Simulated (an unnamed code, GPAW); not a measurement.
# How Zr3ScN (model structure) absorbs and reflects light

Aim: the dielectric function of Zr3ScN (model structure), and the optical constants that follow from it. The cell was made here by substitution or stacking, whether or not such a phase is known. It was built so: All Al replaced by Sc and Ti replaced by Zr in the Pm-3m structure of Ti3AlN. The cell is first relaxed with the unnamed code.

Calculated with GPAW 26.7.0; DFT, LDA, plane-wave PAW (GPAW data sets), scalar-relativistic, RPA, optical limit.

This is a report of a sequence of runs, with most program output left out.

## 1. The starting structure

The structure is cubic, space group Pm-3m (No. 221). Conventional cell: a = 4.635 Å, b = 4.635 Å, c = 4.635 Å, α = 90.00°, β = 90.00°, γ = 90.00°. Nearest to Zr lie 2 N at 2.32 Å. Nearest to Sc lie 12 Zr at 3.28 Å. N has 6 Zr at 2.32 Å nearest. All Al replaced by Sc and Ti replaced by Zr in the Pm-3m structure of Ti3AlN. Farther neighbours and most contacts between anions are not listed.

## 2. Relaxation

Spectra hang on bond lengths, so the cell is first brought to its minimum.

This step: DFT, LDA, plane-wave PAW, default files, scalar-relativistic, relaxation (unnamed code).

Contents of input.yaml:

```yaml
crystal:
  lattice:
    - [4.63531056, 0.0, 0.0]
    - [0.0, 4.63531056, 0.0]
    - [0.0, 0.0, 4.63531056]
  atoms:
    - { symbol: Zr, position: [0.0, 0.5, 0.5] }
    - { symbol: Zr, position: [0.5, 0.5, 0.0] }
    - { symbol: Zr, position: [0.5, 0.0, 0.5] }
    - { symbol: Sc, position: [0.0, 0.0, 0.0] }
    - { symbol: "N", position: [0.5, 0.5, 0.5] }
kpoints:
  mp_grid: { grid: [5, 5, 5] }
scf:
  occupations: { method: fermi_dirac, width: 0.05 }
hamiltonian:
  xc: lda
output:
  forces: true
  stress: true
relax:
  f_tol: 0.02
  max_steps: 50
  cell: {}
```

The run is started by

```bash
> dft run input.yaml --threads 1 --pin off --max-ram 4096MiB --backend cpu --events-out ev --progress --plain --runs-dir out
```

Elapsed: 11 s, on 1 thread of Arm Neoverse V2, shared host; peak memory 0.36 GiB.

Relaxation path:

```
step  energy less that of the first step (eV)  largest force component (eV/Å)  pressure (GPa)  volume (Å³)
   1                                   0.0000                          0.0000          -11.87        99.59
   2                                  -0.3186                          0.0000            6.97        85.73
   3                                  -0.3985                          0.0000           -0.87        90.38
   4                                  -0.4005                          0.0000           -0.05        89.84
   5                                  -0.4006                          0.0000            0.00        89.81
  6*                                  -0.3954                          0.0000           -0.09        89.81
   7                                  -0.3954                          0.0000            0.00        89.75
  8*                                  -0.3954                          0.0000            0.00        89.75
```

Relaxation steps marked * repeat the geometry before them on a plane-wave basis chosen anew for their cell, so energy and pressure can jump there.

The run keeps the 48 symmetry operations that it works with, so distortions that break them were not tested.

```
conventional cell, symmetrised  before  after  change
                         a (Å)   4.635  4.477  -3.4 %
                         b (Å)   4.635  4.477  -3.4 %
                         c (Å)   4.635  4.477  -3.4 %
              volume (Å³/atom)   19.92  17.95  -9.9 %
```

The relaxed structure:

```xyz
5
Lattice="4.4772 0.0000 0.0000 0.0000 4.4772 0.0000 0.0000 0.0000 4.4772" Properties=species:S:1:pos:R:3 pbc="T T T"
Zr    0.0000    2.2386    2.2386
Zr    2.2386    2.2386    0.0000
Zr    2.2386    0.0000    2.2386
Sc    0.0000    0.0000    0.0000
N     2.2386    2.2386    2.2386
```

The relaxation ends with a pressure of 0.00 GPa.

## 3. Ground state

The self-consistent density comes first; it also tells whether there is a gap, which decides the occupations and the need for a Drude term.

This step: DFT, LDA, plane-wave PAW (GPAW data sets), scalar-relativistic, ground state (GPAW 26.7.0).

Contents of gs.py:

```python
from ase import Atoms
from ase.dft.bandgap import bandgap
from gpaw import GPAW, PW, FermiDirac

atoms = Atoms(['Zr', 'Zr', 'Zr', 'Sc', 'N'],
              cell=[[4.47719589, 0.00000000, 0.00000000],
                    [0.00000000, 4.47719589, 0.00000000],
                    [0.00000000, 0.00000000, 4.47719589]],
              scaled_positions=[[1.00000000, 0.50000000, 0.50000000],
                                [0.50000000, 0.50000000, 1.00000000],
                                [0.50000000, 0.00000000, 0.50000000],
                                [0.00000000, 0.00000000, 0.00000000],
                                [0.50000000, 0.50000000, 0.50000000]],
              pbc=[True, True, True])
atoms.calc = GPAW(mode=PW(450), xc='LDA', kpts={'size': (5, 5, 5), 'gamma': True},
                  occupations=FermiDirac(0.05), maxiter=150, txt='gs.txt')
print('energy (eV)', atoms.get_potential_energy())
print('Fermi level (eV)', atoms.calc.get_fermi_level())
print('valence electrons', atoms.calc.get_number_of_electrons())
print('gap (eV)', bandgap(atoms.calc, output=None)[0])
print('direct gap (eV)', bandgap(atoms.calc, direct=True, output=None)[0])
atoms.calc.write('gs.gpw')
```

The run is started by

```bash
> OMP_NUM_THREADS=1 python gs.py
```

Read-outs, printed or worked out from the files:

```
energy       : -41.95 eV
Fermi energy : 9.430 eV
electrons    : 52
```

There are states at the Fermi level within the smearing, so the occupations stay smeared and the carriers get a Drude term.

## 4. Bands for the response

The response needs many more empty bands than the density does.

This step: DFT, LDA, plane-wave PAW (GPAW data sets), scalar-relativistic, bands at fixed density (GPAW 26.7.0).

Contents of nscf.py:

```python
from ase.dft.bandgap import bandgap
from gpaw import GPAW, FermiDirac

calc = GPAW('gs.gpw').fixed_density(kpts={'size': (8, 8, 8), 'gamma': True}, nbands=63, convergence={'bands': 57},
                                    occupations=FermiDirac(0.05), txt='nscf.txt')
print('gap (eV)', bandgap(calc, output=None)[0])
print('direct gap (eV)', bandgap(calc, direct=True, output=None)[0])
print('top band over the Fermi level (eV)', min(calc.get_eigenvalues(kpt=k)[56] for k in range(len(calc.get_ibz_k_points()))) - calc.get_fermi_level())
calc.write('full.gpw', mode='all')
```

The run is started by

```bash
> OMP_NUM_THREADS=1 python nscf.py
```

## 5. Dielectric function, RPA

Transitions between filled and empty bands, summed over the zone, give the optical response, so mesh, band count and broadening shape it.

The induced potential is part of this response.

This step: DFT, LDA, plane-wave PAW (GPAW data sets), scalar-relativistic, RPA, optical limit (GPAW 26.7.0).

Contents of df.py:

```python
from gpaw.response.df import DielectricFunction

df = DielectricFunction('full.gpw', frequencies={'type': 'nonlinear', 'domega0': 0.03, 'omega2': 8},
                        ecut=30,
                        eta=0.05,
                        nbands=57,
                        rate=0.05,
                        txt='df.txt')
for direction in ['x']:
    df.get_dielectric_function(xc='RPA', direction=direction, filename=f'df_{direction}.csv')
```

The run is started by

```bash
> OMP_NUM_THREADS=1 python df.py
```

Some rows of df_x.csv (energy; Re and Im without local fields; Re and Im with them):

```text
0.000000, 8155.430057, -0.000000, 8154.964391, -0.000000
0.460735, -72.582673, 98.605829, -72.950320, 97.963321
0.943989, -15.743968, 31.961970, -17.270909, 32.566620
1.451455, -4.204135, 22.143912, -4.703672, 20.639707
1.984998, -4.333208, 15.225353, -3.988368, 14.382472
2.546682, 0.025586, 17.282953, 0.569618, 16.708644
3.138794, -5.644837, 13.732139, -5.191449, 14.262039
3.763875, -3.744332, 10.503412, -3.548091, 10.771495
4.424758, -2.279932, 6.619862, -2.304994, 6.762516
5.124608, -1.619029, 5.859531, -1.703675, 5.774261
5.866977, -2.069410, 5.286953, -2.023810, 5.247917
6.655862, -0.933227, 3.343769, -0.947258, 3.373751
7.495775, -0.623566, 4.549863, -0.644038, 4.574800
8.391833, -1.409041, 3.518570, -1.506563, 3.503510
9.349861, -2.048520, 3.721717, -2.017158, 3.656284
10.376517, -1.180746, 2.035560, -1.190287, 2.075956
11.479449, -0.409121, 1.462242, -0.539543, 1.515805
12.667487, -0.140534, 1.665276, -0.176742, 1.593693
13.950874, -0.431482, 1.161154, -0.473896, 1.134496
15.341572, -0.369971, 0.807250, -0.433890, 0.842207
```

The Im ε, E ∥ x has structure finer than the step of the table below, so its rows give means over 0.5 eV, whole bins alone (the curve runs from 0.305 to 15.7 eV). Peaks (eV: height): 1.77: 25.4, 2.94: 19.6.

Sum at mesh points, not converged in k. Im ε, E ∥ x against photon energy; means over each step:

```
photon energy (eV)  Im ε, E ∥ x
               1.0         30.0
               1.5         19.5
               2.0         16.4
               2.5         16.4
               3.0         16.5
               3.5         11.8
               4.0         8.61
               4.5         6.25
               5.0         6.15
               5.5         6.05
               6.0         5.02
               6.5         3.96
               7.0         4.40
               7.5         4.76
               8.0         4.35
               8.5         3.56
               9.0         3.02
               9.5         2.93
              10.0         2.28
              10.5         2.03
              11.0         1.62
              11.5         1.42
              12.0         1.47
              12.5         1.46
              13.0         1.77
              13.5         1.32
              14.0         1.19
              14.5         1.15
              15.0        0.913
```

Values under 1 per cm are given as 1; sum at mesh points, not converged in k. The absorption coefficient, E ∥ x by photon energy:

```
photon energy (eV)  absorption coefficient, E ∥ x (1/cm)
             0.492                                 4.9e5
             1.010                                 4.8e5
             1.486                                 5.1e5
             1.985                                 6.2e5
             2.508                                 7.2e5
             3.018                                 1.0e6
             3.510                                 1.0e6
             3.980                                 1.0e6
             4.516                                 1.0e6
             4.981                                 1.1e6
             5.515                                 1.2e6
             6.021                                 1.1e6
             6.494                                 1.1e6
             6.985                                 1.1e6
             7.496                                 1.2e6
             8.026                                 1.3e6
             8.516                                 1.4e6
             9.023                                 1.3e6
             9.483                                 1.6e6
            10.026                                 1.5e6
            10.519                                 1.4e6
            11.029                                 1.4e6
            11.479                                 1.2e6
            12.023                                 1.3e6
            12.504                                 1.1e6
            13.000                                 1.6e6
            13.512                                 1.4e6
            14.040                                 1.3e6
            14.493                                 1.5e6
            14.960                                 1.3e6
            15.536                                 1.2e6
```

The Im ε, E ∥ x has structure finer than the step of the table below, so its rows give means over 0.5 eV, whole bins alone (the curve runs from 0.305 to 15.7 eV). Peaks (eV: height): without local fields 1.42: 22.8, 1.77: 26.1, 2.94: 19.9; with local fields 1.77: 25.4, 2.94: 19.6.

Sum at mesh points, not converged in k. Im ε, E ∥ x against photon energy; means over each step:

```
photon energy (eV)  without local fields  with local fields
               1.0                  30.0               30.0
               1.5                  20.4               19.5
               2.0                  17.0               16.4
               2.5                  16.8               16.4
               3.0                  16.5               16.5
               3.5                  11.7               11.8
               4.0                  8.45               8.61
               4.5                  6.14               6.25
               5.0                  6.21               6.15
               5.5                  6.08               6.05
               6.0                  5.02               5.02
               6.5                  3.93               3.96
               7.0                  4.37               4.40
               7.5                  4.72               4.76
               8.0                  4.32               4.35
               8.5                  3.59               3.56
               9.0                  3.12               3.02
               9.5                  2.98               2.93
              10.0                  2.27               2.28
              10.5                  2.02               2.03
              11.0                  1.53               1.62
              11.5                  1.36               1.42
              12.0                  1.46               1.47
              12.5                  1.52               1.46
              13.0                  1.75               1.77
              13.5                  1.30               1.32
              14.0                  1.20               1.19
              14.5                  1.12               1.15
              15.0                 0.891              0.913
```

The loss function −Im 1/ε at q → 0, E ∥ x has structure finer than the step of the table below, so its rows give means over 0.5 eV, whole bins alone (the curve runs from 0.305 to 15.7 eV). Peaks (eV: height): 12.34: 0.842, 14.22: 0.776.

Sum at mesh points, not converged in k. Loss function −Im 1/ε at q → 0, E ∥ x against energy loss; means over each step:

energy loss (eV), loss function −Im 1/ε at q → 0, E ∥ x and a bar:
```
      1.0       0.03 
      1.5       0.05 #
      2.0       0.06 #
      2.5       0.06 #
      3.0       0.06 #
      3.5       0.07 ##
      4.0       0.10 ##
      4.5       0.14 ####
      5.0       0.15 ####
      5.5       0.16 #####
      6.0       0.18 #####
      6.5       0.23 #######
      7.0       0.23 #######
      7.5       0.20 ######
      8.0       0.21 #######
      8.5       0.23 #######
      9.0       0.29 #########
      9.5       0.25 ########
     10.0       0.32 ##########
     10.5       0.38 ############
     11.0       0.40 #############
     11.5       0.59 ####################
     12.0       0.61 #####################
     12.5       0.68 #######################
     13.0       0.50 #################
     13.5       0.64 ######################
     14.0       0.73 #########################
     14.5       0.71 ########################
     15.0       0.88 ##############################
```

The reflectivity at normal incidence, E ∥ x has structure finer than the step of the table below, so its rows give means over 0.5 eV, whole bins alone (the curve runs from 0.305 to 15.7 eV). Peaks (eV: height): 1.84: 60.8, 3.43: 57.1, 7.79: 38.8, 8.21: 43.8, 9.68: 45.1, 10.03: 43.3, 10.95: 46.0.

Sum at mesh points, not converged in k. The reflectivity at normal incidence, E ∥ x by photon energy; means over each step:

```
photon energy (eV)  reflectivity at normal incidence, E ∥ x (%)
               1.0                                         70.1
               1.5                                         55.2
               2.0                                         52.3
               2.5                                         48.4
               3.0                                         53.6
               3.5                                         54.3
               4.0                                         51.7
               4.5                                         45.6
               5.0                                         40.2
               5.5                                         39.9
               6.0                                         41.2
               6.5                                         36.0
               7.0                                         30.5
               7.5                                         34.5
               8.0                                         37.0
               8.5                                         40.4
               9.0                                         34.7
               9.5                                         42.3
              10.0                                         38.9
              10.5                                         36.4
              11.0                                         41.2
              11.5                                         30.6
              12.0                                         27.6
              12.5                                         21.5
              13.0                                         29.3
              13.5                                         29.8
              14.0                                         28.4
              14.5                                         31.2
              15.0                                         31.1
```

From ε follow the optical constants at some laser and lamp lines:

```
wavelength (nm)     n      k  R (%)     1/α
           1064  2.95  4.641   68.3   18 nm
            633  2.42  3.225   56.2   16 nm
            532  2.96  2.482   45.8   17 nm
            450  2.94  2.940   51.3   12 nm
            405  2.50  3.262   56.3  9.9 nm
            365  2.10  3.123   56.6  9.3 nm
            248  1.54  2.073   42.7  9.5 nm
```

A polished face would reflect 47 % of daylight and look faintly violet (CIE x = 0.315, y = 0.318 under D65).

## 6. Results

What this shows: At this level (LDA, RPA) Zr3ScN is a metal. The mesh is too coarse to trust the carriers' weight, the reflectivity or the colour to better than tens of per cent. The cell shrank by 9.9 % in volume. A polished face would reflect 47 % of daylight and look faintly violet (CIE x = 0.315, y = 0.318 under D65). The carriers' damping of 0.05 eV is typed, not computed; it shapes the response at the lowest energies. The curves end at 16 eV, about where the summed bands run out. In this version of GPAW the matrix elements of the optical limit are incomplete, which can lower ε − 1 by up to a tenth where first-row anions or d states rule, and shift it by more in d metals. GPAW's carrier term has the form −ωp²/(ω + i·rate)², which damps like twice the rate and fails at low energy, so the curves leave the lowest energies out. The sum runs over mesh points 0.18 Å⁻¹ apart with no interpolation, so peaks are partly noise of the mesh, and the Drude plasma energy, a sum over the Fermi surface, isn't converged.

[Machine, clock and banner lines and Python warnings are left out of the logs.]

[Logs are printed without paths, hosts, clocks, repeated set-up lines and the standing remarks that a program may print on its own settings, such as how far it seeks lower states.]

[Hosts, paths, dates, database ids (printed as entryN), source tags and the programs' standing remarks are cut or masked in the printed files.]
